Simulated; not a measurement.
# Calculated records

### Convergence of a linear-scaling basis for glassy 67SiO2-33BaO (mol %) (131 atoms)

The cell holds 131 atoms: 33 Si, 16 Ba and 82 O. Cell: a = 12.713 Å, b = 12.713 Å, c = 12.713 Å, α = 90.0°, β = 90.0°, γ = 90.0°. 131 atoms (33 Si, 16 Ba, 82 O) placed at random at 3.48 g/cm^3, melted at 4000 K for 10 ps at fixed volume with the Morse and Coulomb pair potential with partial charges (Pedone, Malavasi, Menziani, Cormack and Segre, J. Phys. Chem. B 110, 11780 (2006)). Quenched from 4000 K to 300 K at 50 K/ps and fixed volume, held 10 ps at zero pressure, then minimised at fixed cell.

- method: Kohn-Sham DFT, PBE, PAW (set soft_2), plane waves (and 2 further levels or steps)
- program: unnamed code
- settings of one run: cutoff 420 eV, 1×1×1 k-mesh, fixed occupations
- cost: 6 runs, 4.1 min in all on 8 threads of Arm Neoverse V2, shared host (the runs of this entry)
- notes: One k-point samples the zone, so gaps and level spacings can miss the band edges. Filled and empty levels are parted by 2.77 eV (at Γ alone); a semilocal functional tends to put such gaps too low. In a disordered cell it changes from sample to sample, and tail or defect levels can set it. The levels lack spin–orbit coupling, which is large for the heavy elements here.
- free energy per atom: -1243.2221 eV/atom
- pressure: 4.441 GPa
- r.m.s. force component: 0.9708 eV/Å
- spacing of highest filled and lowest empty level: 2.766 eV
- wall time of the 3 DFT runs: 3.9 min

Against plane waves at 420 eV, the forces differ by 0.69 meV/Å (0.071 %) with support functions medium. At 131 atoms the fastest of the runs at a preset level, support functions low, takes roughly 3.2 times the time of plane waves (whose run also made extra analyses, so the like-for-like ratio is larger), in 14 SCF cycles against 9.

[Hosts, paths, dates, database ids (printed as entryN), source tags and the programs' standing remarks are cut or masked in the printed files.]
